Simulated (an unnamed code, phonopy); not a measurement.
# LiBr: free energy at 300 K against volume, fitted and tested on a withheld row

System: LiBr, 1 Li and 1 Br in the cell, space group Fm-3m. From the study “How LiBr (Fm-3m) expands on warming”.

Method: DFT PBE+D3(BJ), scalar-relativistic, plane waves, PAW (unnamed code). Settings shared by all rows: 8×8×8 k-mesh, fixed occupations.

Results; the value marked ? is withheld:

```tsv
volume (Å³/atom)	free energy at 300 K (meV/atom)
19.464	7.73
19.758	5.81
19.867	5.30
20.278	4.22
20.697	4.39
21.125	?
21.562	7.99
```

Q: Choose a law, fit it, and give the withheld free energy at 300 K (volume = 21.125 Å³/atom).

**Law.** Energy against volume follows the Birch–Murnaghan form, which is a polynomial in the Eulerian strain: third order, a cubic in t = (V/20.278)^(−2/3) − 1. In symbols, E = c0 + c1 t + c2 t² + c3 t³, with free energy at 300 K in meV/atom.

**Fit.** Least squares on 6 rows gives c0 = 4.2234, c1 = 31.8159, c2 = 3306.74 and c3 = 4273.96.

```tsv
volume (Å³/atom)	t	computed	fit	computed − fit
19.464	0.02769	7.73	7.730	0.000
19.758	0.01747	5.81	5.811	-0.001
19.867	0.013745	5.30	5.296	0.004
20.278	0	4.22	4.223	-0.003
20.697	-0.013542	4.39	4.388	0.002
21.562	-0.040104	7.99	7.990	0.000
```

The slope vanishes at t = -0.004856, so the minimum lies at V = 20.278 × (1 + t)^(−3/2) = 20.43 Å³/atom. There B = V d²E/dV² = (4/9)(1 + t)² (d²E/dt²) / V = 22.4 GPa.

**Prediction.** At volume = 21.125 Å³/atom, t = -0.026912, so the law predicts 5.679 meV/atom. The computed value is 5.69 meV/atom, 0.011 above the prediction. The row lies between fitted rows, so this is an interpolation. The miss is 5.2 times the rms residual of the fit, 0.002.

Measured cost of this study's runs, whether or not they are used above (unnamed code, PBE+D3(BJ), LiBr, 2 atoms, k-mesh 8×8×8), all on 4 threads of Intel Xeon Platinum 8375C at 2.90GHz (Ice Lake), shared host:

| run | cutoff | q-mesh | wall time |
| --- | --- | --- | --- |
| cell relaxation | 420 eV | – | 0.98 s |
| DFPT phonons and thermal expansion | 487.2 eV | 4×4×4 | 4.5 min |

[Logs are printed without paths, hosts, clocks, repeated set-up lines and the standing remarks that a program may print on its own settings, such as how far it seeks lower states.]

[Hosts, paths, dates, database ids (printed as entryN), source tags and the programs' standing remarks are cut or masked in the printed files.]

[A step with changed settings may run another functional than the one named; its input shows which.]
